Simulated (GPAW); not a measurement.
## LiBr (Fm-3m): how ε∞ follows the gap

The empty bands of LiBr (Fm-3m) are shifted up rigidly by Δ, and ε∞ is computed for each shift.

It takes space group Fm-3m (No. 225, cubic). The conventional cell has a = 5.501 Å, b = 5.501 Å, c = 5.501 Å, α = 90.00°, β = 90.00°, γ = 90.00°. Br on site b is surrounded by 6 Li at 2.75 Å. Li on site a has 6 Br at 2.75 Å as nearest neighbours.

Method: GPAW 26.7.0, PBE, RPA, k-mesh 11×11×11, local fields up to 50 eV, Lorentzian half width 0.15 eV.

Launch of the response step: `OMP_NUM_THREADS=1 python df.py`. The series took 2.1 min in all, its band step included, on 1 thread of Arm Neoverse V1, on a shared host.

| Δ (eV) | ε∞ |
| --- | --- |
| 0.00 | 3.138 |
| 0.40 | 3.050 |
| 0.80 | 2.970 |
| 1.20 | 2.897 |
| 1.60 | 2.829 |
| 2.00 | ? |

With one effective transition at E₀ and fixed dipole strength, ε∞ − 1 = A/(E₀ + Δ), so 1/(ε∞ − 1) is linear in Δ.

Working, on the rows shown:

| x = Δ (eV) | y = 1/(ε∞ − 1) |
| --- | --- |
| 0 | 0.467727 |
| 0.4 | 0.487805 |
| 0.8 | 0.507614 |
| 1.2 | 0.527148 |
| 1.6 | 0.546747 |

Means: x̄ = 0.8, ȳ = 0.50741. Σ(x − x̄)(y − ȳ) = 0.07895, Σ(x − x̄)² = 1.6. Slope = 0.07895 / 1.6 = 0.04935; intercept = ȳ − slope · x̄ = 0.46793. Turned back into ε∞, the line misses the rows shown by at most 0.00094.

Fill in the last column of the withheld row.

At x = 2 the line gives y = 0.56662, that is 2.765. The run gave 2.767, so the extrapolation is off by 0.0022, 0.6 % of the range in the table.

Refitted with all rows, the slope is 0.0491 and the intercept 0.46806. These give E₀ = intercept/slope = 9.5 eV, far above the least direct gap of 4.94 eV: most of the screening comes from transitions well over the edge. Over the first step ε∞ falls by 7 % per eV. Excitons are left out; PBE gaps are as a rule too small. The values come from a sum over the points of one k-mesh and carry its error, which grows as the direct gap shrinks. Spin-orbit coupling is left out.
